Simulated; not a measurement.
# GeSe (Pnma): converging the G0W0 gap

Aim: see how the G0W0 gap of GeSe (Pnma) on PBE moves with empty bands and screening cutoff, and what each rung costs.

Program: an electronic-structure code. Level of theory: G0W0 on PBE, plane waves, PAW. Results are calculated unless marked as measured.

The database entry behind the starting cell differs from later determinations by our own check (about 0.3 % short), so it need not match the best structure at ambient conditions.

**1. The structure**

Symmetry: Pnma, No. 62, orthorhombic system. The conventional cell has a = 10.790 Å, b = 3.820 Å, c = 4.380 Å, α = 90.00°, β = 90.00°, γ = 90.00°. Nearest to Ge lie 3 Se at 2.54 to 2.58 Å. Nearest to Se lie 3 Ge at 2.54 to 2.58 Å. Farther neighbours and most contacts between anions are not listed.

Coordinates:

```cif
data_structure
_symmetry_space_group_name_H-M 'Pnma'
_symmetry_Int_Tables_number 62
_cell_length_a 10.7900
_cell_length_b 3.8200
_cell_length_c 4.3800
_cell_angle_alpha 90.000
_cell_angle_beta 90.000
_cell_angle_gamma 90.000
_cell_volume 180.53
loop_
_atom_site_label
_atom_site_type_symbol
_atom_site_symmetry_multiplicity
_atom_site_Wyckoff_symbol
_atom_site_fract_x
_atom_site_fract_y
_atom_site_fract_z
_atom_site_occupancy
Ge1 Ge 4 c 0.12100 0.75000 0.89400 1
Se1 Se 4 c 0.85200 0.75000 0.49700 1
```

The cell and positions come from the Crystallography Open Database and are kept as given unless a step says otherwise.

**2. 538 empty bands, screening to 120 eV**

Now the one-shot GW correction: screening in the RPA, then the self-energy of the levels asked for. This step takes hard PAW files.

Contents of input.yaml:

```yaml
crystal:
  lattice:
    - [10.79, 0.0, 0.0]
    - [0.0, 3.82, 0.0]
    - [0.0, 0.0, 4.38]
  atoms:
    - { symbol: Ge, position: [0.121, 0.75, 0.894] }
    - { symbol: Ge, position: [0.621, 0.75, 0.606] }
    - { symbol: Ge, position: [0.379, 0.25, 0.394] }
    - { symbol: Ge, position: [0.879, 0.25, 0.106] }
    - { symbol: Se, position: [0.852, 0.75, 0.497] }
    - { symbol: Se, position: [0.352, 0.75, 0.003] }
    - { symbol: Se, position: [0.648, 0.25, 0.997] }
    - { symbol: Se, position: [0.148, 0.25, 0.503] }
kpoints:
  mp_grid: { grid: [2, 4, 4] }
hamiltonian:
  xc: pbe
  pseudopotentials: { kind: paw, source: dft }
scf:
  occupations: { method: fixed }
gw:
  n_empty_bands: 538
  ecut_chi: 120
  qp_bands: [v2, c2]
  qp_kpoints: band_edges
  screening: { model: contour_deformation }
```

Run with:

```sh
$ dft run input.yaml --threads 3 --pin off --max-ram 64512MiB --backend cuda --events-out ev --progress --plain --runs-dir out --devices 1 --max-vram 24GiB  # rebuilt from the run's record
```

Numbers of over 12 decimals in the logs are rounded to 6 here.

The log of the run:

```text
GPUs: using 1 of 1 available (devices: 1).
Engine: dft, x86_64-unknown-linux-gnu
Pseudopotentials: kind: paw
Pseudopotential: Ge, paw, valence charge 14, recommended cutoff 820 eV (normal), Ge.paw
Pseudopotential: Se, paw, valence charge 16, recommended cutoff 580 eV (normal), Se.paw
Functional definition: PBE
  parameter kappa = 0.804
  parameter beta = 0.066725
  exchange = pbe_x(kappa = kappa, mu = beta*pi^2/3)
  correlation = pbe_c(beta = beta)
device memory: the entry about to start is reckoned to put 5.0 GiB on a device that reports 73.4 GiB free (of which the cap on the GPU budget leaves the run 24.0 GiB)
GPU FFT provider: cuFFT
GPU libraries: cuBLAS 13.8.1, cuFFT 12.4.0, cuSOLVER 12.3.2
Crystal: 8 atoms, lattice volume = 180.534 Å³
Basis set: ecut = 820 eV, 9615 PW (Γ)
Bands: 72, of which v1, the nominal top of the filled ones, is band 60 counted from 1 (59 counted from 0)
Symmetry: 8 space group operations
Space group: Pnma (ITA 62), of the structure as read, at distance tolerance 5.7e-5 Å
k-points: 18 of 32
Non-local potential: Ge, projectors of the file, l = 0: 2, l = 1: 2, l = 2: 2, l = 3: 2
Non-local potential: Se, projectors of the file, l = 0: 2, l = 1: 2, l = 2: 3, l = 3: 1
PAW form: soft (Blöchl's): semilocal exchange-correlation on the pseudo side does not see the compensation charge
PAW one-centre angular grid: Ge, 590 points (default); XC on 64 Gauss nodes
PAW one-centre angular grid: Se, 590 points (default); XC on 64 Gauss nodes
Initial density: superposition of atomic densities (chi_scale 0.1, normalization cell, long waves kept (reshape's long-wave potential 0.02 eV rms))
Initial wavefunctions: pseudopotential atomic-orbital guess
GPU buffer pool allocated for 174960 grid points (all kernels)
GPU transforms: local potential and band sums: pruned to the plane-wave sphere, on 108×36×45
Functional: x = pbe(κ = 0.804, μ = 0.219515), c = pbe(β = 0.066725)
SCF iter   1: F=—  HF=-39076.394417 eV  |F-HF|=—  |Δ(HF+E_count)|=         —  Δρ=3.79e-2  dr2=4.70e0  ethr=3.10e-3  ⟨swp⟩=5.2  Hψ=4563  notcnv=0  defer=120
preconditioner: auto → Resta (q_TF=auto, 2.549 Å⁻¹)  ε∞=4.6  [insulator: Δε(μ)=0.463 eV  Ē_g=9.152 eV  n_scr=56 (ndim 8)  ℏωp=17.5 eV  f_vac=0.000  ε∞_Penn≈4.6]
SCF iter   2: F=—  HF=-39075.208751 eV  |F-HF|=—  |Δ(HF+E_count)|=    1.19e0  Δρ=1.60e-2  dr2=5.12e-1  ethr=3.10e-3  ⟨swp⟩=3.4  Hψ=2063  notcnv=0  defer=167
SCF iter   3: F=—  HF=-39075.054829 eV  |F-HF|=—  |Δ(HF+E_count)|=   1.54e-1  Δρ=6.72e-3  dr2=6.97e-2  ethr=4.26e-4  ⟨swp⟩=3.7  Hψ=2411  notcnv=0  defer=173
SCF iter   4: F=—  HF=-39075.039150 eV  |F-HF|=—  |Δ(HF+E_count)|=   1.57e-2  Δρ=1.50e-3  dr2=5.25e-3  ethr=5.81e-5  ⟨swp⟩=3.6  Hψ=2407  notcnv=0  defer=176
SCF iter   5: F=—  HF=-39075.039247 eV  |F-HF|=—  |Δ(HF+E_count)|=   9.69e-5  Δρ=4.69e-4  dr2=3.72e-4  ethr=4.37e-6  ⟨swp⟩=2.5  Hψ=2352  notcnv=0  defer=175
SCF iter   6: F=—  HF=-39075.039390 eV  |F-HF|=—  |Δ(HF+E_count)|=   1.42e-4  Δρ=2.25e-4  dr2=8.56e-5  ethr=3.10e-7  ⟨swp⟩=3.6  Hψ=3273  notcnv=0  defer=173
SCF iter   7: F=—  HF=-39075.039461 eV  |F-HF|=—  |Δ(HF+E_count)|=   7.13e-5  Δρ=4.12e-5  dr2=3.10e-6  ethr=7.14e-8  ⟨swp⟩=2.0  Hψ=2011  notcnv=0  defer=169
SCF iter   8: F=-39075.039463 eV  HF=-39075.039463 eV  |F-HF|=1.30e-8  |Δ(HF+E_count)|=   2.56e-6  Δρ=8.86e-6  dr2=9.31e-8  ethr=8.33e-11  ⟨swp⟩=12.6  Hψ=8221  notcnv=0
SCF 1 converged in 8 iterations: F = -39075.039463 eV  dr2 = 9.31e-8
  greatest PAW one-centre occupation: 0.997 electrons in one spin orbital (limit 2), on the Se atom at site 7 (counted from 0), in its partial waves of l = 2
device memory: the entry about to start is reckoned to put 5.9 GiB (of the 6.1 GiB reckoned in all, the device holds 0.3 GiB already) on a device that reports 72.2 GiB free (of which the cap on the GPU budget leaves the run 23.8 GiB)
NSCF: frozen V_eff on 18 k-points
the band table was solved once the SCF had ended and its energy, with any forces and stress, was formed, with the checks that follow a solve (5791 applications of the Hamiltonian). They found nothing against the state; the energy, forces and stress were not computed again (output.eigenvalues in the input reference)
device memory: the entry about to start is reckoned to put 8.0 GiB on a device that reports 72.4 GiB free (of which the cap on the GPU budget leaves the run 24.0 GiB)
NSCF: frozen V_eff on 18 k-points
G₀W₀ screening: q 1/18
[... further progress lines ...]
SCF converged after 8 iterations
Free energy (F): -39075.039463 eV
Harris-Foulkes:  -39075.039463 eV  (|F-HF|=1.30e-8)
Internal energy: -39075.039463 eV  (E = F + TS)
E sigma→0 (E₀):  -39075.039463 eV
Fermi energy:    9.898639 eV
--- Per-component energies (eV) ---
  E_band       = -1919.502078
  E_kinetic    = 2476.512921
  E_local      = -13685.128703  (includes V_loc(G=0)·N_el)
  E_nonlocal   = -7366.040416
  E_hartree    = 6096.424716
  E_xc         = -1357.924276
  E_vxc        = -918.934422  (∫ρ·V_xc dr)
  E_paw        = -12357.972579  (= ΣΔE_a)
  E_vpaw       = 5381.242313  (= ΣTr[D̂ρ^β])
  E_aug_tail   = -0.000824  (compensation charges beyond the density's cutoff)
  E_ewald      = -12880.910302
  E_smearing   = -0.000000  (= −TS)
  E_closure    = 0.000000  (closes the sum)
  Σ components = -39075.039463   (vs F -39075.039463, Δ=0.00e0)
--- Band table (eV; the first three rows and the last of 18) ---
  k-point 0: bands = [... 56 lower, 8.6605, 8.8848, 9.1662, 9.8986, 10.6334, 12.6492, 12.7418, 12.7654, ... 8 higher]
  k-point 1: bands = [... 56 lower, 8.6125, 8.9783, 9.6507, 9.7682, 11.0370, 11.5176, 12.0940, 12.4026, ... 8 higher]
  k-point 2: bands = [... 56 lower, 8.9860, 8.9860, 9.6006, 9.6006, 11.3424, 11.3424, 12.0908, 12.0908, ... 8 higher]
  k-point 17: bands = [... 56 lower, 8.4901, 8.4901, 8.4901, 8.4901, 12.5533, 12.5533, 12.5533, 12.5533, ... 8 higher]
--- G₀W₀: contour deformation, 7 samples at zero and on the imaginary axis and 1 off it, 32 q-points, 538 empty bands' worth ---
  eigenvalues of the whole cell's RPA ε∞ on this k-mesh (on a slab, of 1 + 4πα/V) = 13.1569, 14.0978, 21.6033; static W/v taken at q = 0 is 0.064500
  bands read: the sum over 598 bands ends inside a degenerate multiplet in 3 slots, whose members it reads at an even weight; the widest, k=15: bands 597 to 600 (counted from 1) at 2/4 each
  gw.qp_kpoints: band_edges: 11 of 18 stored k-points solved, in 1 pass; an edge of the gap read off the rows below is read off those points alone
    valence top: of the k-points left out ik 10 came nearest to being solved in a further pass, in band 59 (counted from 1, as in the quasiparticle table): it holds the edge there only if its correction is more favourable than any solved in that band by at least 0.475 eV; those differ by 0.127 eV
    conduction bottom: of the k-points left out ik 5 came nearest to being solved in a further pass, in band 62 (counted from 1, as in the quasiparticle table): it holds the edge there only if its correction is more favourable than any solved in that band by at least 1.080 eV; those differ by 0.086 eV
    ik  band        ε_KS         Σx   Σc(E_QP)       V_xc       Z   E_QP_lin       E_QP  E_QP is
     0    59      9.1662   -16.3218     1.4833   -14.3748  0.7444     8.6977     8.7025  root
     0    60      9.8986   -16.5052     1.0081   -15.0977  0.7541     9.4967     9.4992  root
     0    61     10.6334    -8.6636    -3.4684   -12.1044  0.7721    10.6059    10.6059  root
     0    62     12.6492    -7.9130    -4.0504   -11.9129  0.7630    12.5987    12.5986  root
     1    59      9.6507   -16.6727     1.0811   -15.1936  0.7528     9.2501     9.2528  root
     1    60      9.7682   -16.4140     0.8938   -15.1470  0.7540     9.3929     9.3951  root
     1    61     11.0370    -8.7086    -3.6039   -12.3126  0.7703    11.0371    11.0371  root
     1    62     11.5176    -9.4483    -3.6713   -13.1555  0.7701    11.5534    11.5534  root
     2    59      9.6006   -15.7561     0.6245   -14.7917  0.7576     9.2590     9.2607  root
     2    60      9.6006   -15.7561     0.6245   -14.7917  0.7576     9.2590     9.2607  root
     2    61     11.3424    -9.9094    -3.4254   -13.3317  0.7688    11.3393    11.3393  root
     2    62     11.3424    -9.9094    -3.4254   -13.3317  0.7688    11.3393    11.3393  root
     3    59      9.2217   -15.9130     1.2061   -14.2604  0.7485     8.7710     8.7752  root
     3    60      9.4169   -16.2257     0.9754   -14.8468  0.7525     9.0107     9.0135  root
     3    61     11.0841    -8.6720    -3.6860   -12.3664  0.7704    11.0925    11.0925  root
     3    62     11.1589    -8.8033    -3.5645   -12.3571  0.7705    11.1482    11.1482  root
     4    59      8.9480   -15.9989     1.3429   -14.2101  0.7448     8.4978     8.5021  root
     4    60      9.3019   -16.0844     1.1317   -14.5272  0.7505     8.8729     8.8763  root
     4    61     11.0027    -9.3948    -3.5604   -12.9882  0.7717    11.0358    11.0357  root
     4    62     11.6443    -8.6231    -3.7700   -12.4010  0.7661    11.6522    11.6522  root
     6    59      8.7680   -16.1589     1.3172   -14.4020  0.7457     8.3241     8.3283  root
     6    60      8.7680   -16.1589     1.3172   -14.4020  0.7457     8.3241     8.3283  root
     6    61     11.1356    -8.3409    -3.5773   -11.8766  0.7721    11.0941    11.0940  root
     6    62     11.1356    -8.3409    -3.5773   -11.8766  0.7721    11.0941    11.0940  root
[...]
12    59      9.4910   -16.4875     1.1325   -14.9327  0.7519     9.0656     9.0687  root
    12    60      9.4910   -16.4875     1.1325   -14.9327  0.7519     9.0656     9.0687  root
    12    61     11.5295    -9.2003    -3.6538   -12.8657  0.7664    11.5412    11.5412  root
    12    62     11.5295    -9.2003    -3.6538   -12.8657  0.7664    11.5412    11.5412  root
    15    59      8.3813   -15.5609     1.3469   -13.7635  0.7418     7.9259     7.9309  root
    15    60      8.3813   -15.5609     1.3469   -13.7635  0.7418     7.9259     7.9309  root
    15    61     11.4786    -9.3584    -3.6382   -13.0067  0.7678    11.4886    11.4886  root
    15    62     11.4786    -9.3584    -3.6382   -13.0067  0.7678    11.4886    11.4886  root
```

Elapsed: 59 s, on 1 × NVIDIA H100 80GB HBM3 (shared by 3 runs) with 3 threads of AMD EPYC 7R13 (Zen 3), shared host; peak memory 4.1 GiB.

The column dr2 measures how far the density is from self-consistency, as an energy; F and HF (Harris–Foulkes) agree once it is small.

This step gave:

- bands summed: 598
- RPA ε∞ on this mesh (eigenvalues): 13.16, 14.10, 21.60
- plane waves in the screening matrix: 535
- q-points in the mesh: 32
- G0W0 gap on the mesh: 1.107 eV
- k of the valence top: 0, 0, 0
- k of the conduction bottom: 0, 0, 0
- starting gap on the mesh: 0.7348 eV
- Z at the valence top: 0.7541
- Z at the conduction bottom: 0.7721
- least direct G0W0 gap on the computed points: 1.107 eV

The gap on the mesh goes from 0.73 eV to 1.11 eV, a correction of +0.37 eV. Between the two edge states, bare exchange in place of the xc potential would open the gap by 4.85 eV, and correlation takes back 4.48 eV.

**3. 1159 empty bands, screening to 200 eV**

Another rung: the empty bands reach about as high as the screening cutoff, so the two stay in balance.

input.yaml: that of step 2 with these lines changed.

```diff
@@ -22,4 +22,4 @@
 gw:
-  n_empty_bands: 538
-  ecut_chi: 120
+  n_empty_bands: 1159
+  ecut_chi: 200
   qp_bands: [v2, c2]
```

The log of the run:

```text
GPUs: using 1 of 1 available (devices: 1).
[...]
GPU FFT provider: cuFFT
GPU libraries: cuBLAS 13.8.1, cuFFT 12.4.0, cuSOLVER 12.3.2
Crystal: 8 atoms, lattice volume = 180.534 Å³
Basis set: ecut = 820 eV, 9615 PW (Γ)
Bands: 72, of which v1, the nominal top of the filled ones, is band 60 counted from 1 (59 counted from 0)
Symmetry: 8 space group operations
[...]
k-points: 18 of 32
[...]
GPU buffer pool allocated for 174960 grid points (all kernels)
[...]
SCF iter   1: F=—  HF=-39076.394417 eV  |F-HF|=—  |Δ(HF+E_count)|=         —  Δρ=3.79e-2  dr2=4.70e0  ethr=3.10e-3  ⟨swp⟩=5.2  Hψ=4563  notcnv=0  defer=120
[...]
SCF iter   8: F=-39075.039463 eV  HF=-39075.039463 eV  |F-HF|=1.30e-8  |Δ(HF+E_count)|=   2.56e-6  Δρ=8.86e-6  dr2=9.31e-8  ethr=8.33e-11  ⟨swp⟩=12.6  Hψ=8221  notcnv=0
SCF 1 converged in 8 iterations: F = -39075.039463 eV  dr2 = 9.31e-8
[...]
NSCF: frozen V_eff on 18 k-points
[...]
G₀W₀ screening: q 1/18
[... further progress lines ...]
SCF converged after 8 iterations
Free energy (F): -39075.039463 eV
[...]
Internal energy: -39075.039463 eV  (E = F + TS)
E sigma→0 (E₀):  -39075.039463 eV
Fermi energy:    9.898639 eV
[...]
--- Band table (eV; the first three rows and the last of 18) ---
  k-point 0: bands = [... 56 lower, 8.6605, 8.8848, 9.1662, 9.8986, 10.6334, 12.6492, 12.7418, 12.7654, ... 8 higher]
  k-point 1: bands = [... 56 lower, 8.6125, 8.9783, 9.6507, 9.7682, 11.0370, 11.5176, 12.0940, 12.4026, ... 8 higher]
  k-point 2: bands = [... 56 lower, 8.9860, 8.9860, 9.6006, 9.6006, 11.3424, 11.3424, 12.0908, 12.0908, ... 8 higher]
  k-point 17: bands = [... 56 lower, 8.4901, 8.4901, 8.4901, 8.4901, 12.5533, 12.5533, 12.5533, 12.5533, ... 8 higher]
[...]
0    59      9.1662   -16.3218     1.3274   -14.3748  0.7443     8.5373     8.5466  root
     0    60      9.8986   -16.5052     0.8304   -15.0977  0.7541     9.3158     9.3216  root
     0    61     10.6334    -8.6636    -3.5793   -12.1044  0.7723    10.4952    10.4949  root
     0    62     12.6492    -7.9130    -4.1502   -11.9129  0.7631    12.4993    12.4989  root
     1    59      9.6507   -16.6727     0.9031   -15.1936  0.7528     9.0687     9.0748  root
     1    60      9.7682   -16.4140     0.7135   -15.1470  0.7539     9.2097     9.2148  root
     1    61     11.0370    -8.7086    -3.7202   -12.3126  0.7704    10.9210    10.9208  root
     1    62     11.5176    -9.4483    -3.8089   -13.1555  0.7702    11.4160    11.4158  root
[...]
15    59      8.3813   -15.5609     1.2061   -13.7635  0.7419     7.7809     7.7901  root
    15    60      8.3813   -15.5609     1.2061   -13.7635  0.7419     7.7809     7.7901  root
    15    61     11.4786    -9.3584    -3.7714   -13.0067  0.7679    11.3557    11.3554  root
    15    62     11.4786    -9.3584    -3.7714   -13.0067  0.7679    11.3557    11.3554  root
```

Wall time 2 min (1 × NVIDIA H100 80GB HBM3 (shared by 3 runs) with 3 threads); peak memory 9.1 GiB; 3.9 min of CPU time.

Numbers from this step:

```yaml
bands_summed: 1219
rpa_eps_infinity_on_this_mesh_eigenvalues: 13.16, 14.10, 21.60
plane_waves_in_the_screening_matrix: 1167
q_points_in_the_mesh: 32
g0w0_gap_on_the_mesh: 1.173 eV
k_of_the_valence_top: 0, 0, 0
k_of_the_conduction_bottom: 0, 0, 0
starting_gap_on_the_mesh: 0.7348 eV
z_at_the_valence_top: 0.7541
z_at_the_conduction_bottom: 0.7723
least_direct_g0w0_gap_on_the_computed_points: 1.173 eV
```

Against the run with 2×4×4 mesh, 538 empty bands, screening to 120 eV, hard PAW files, the gap moves by +0.07 eV.

(Part 1 of 2 ends here.)

[Paths, hosts, dates, memory and timing lines, banners, echoed tables and standing remarks are left out of the program output.]

[Logs are printed without paths, hosts, clocks, repeated set-up lines and the standing remarks that a program may print on its own settings, such as how far it seeks lower states.]

[Runs of the session that timed out or met a known fault of the program may be left out.]

[Cells called generated may have been cut or substituted from an entry of the Crystallography Open Database or the Materials Project.]

[Hosts, paths, dates, database ids (printed as entryN), source tags and the programs' standing remarks are cut or masked in the printed files.]
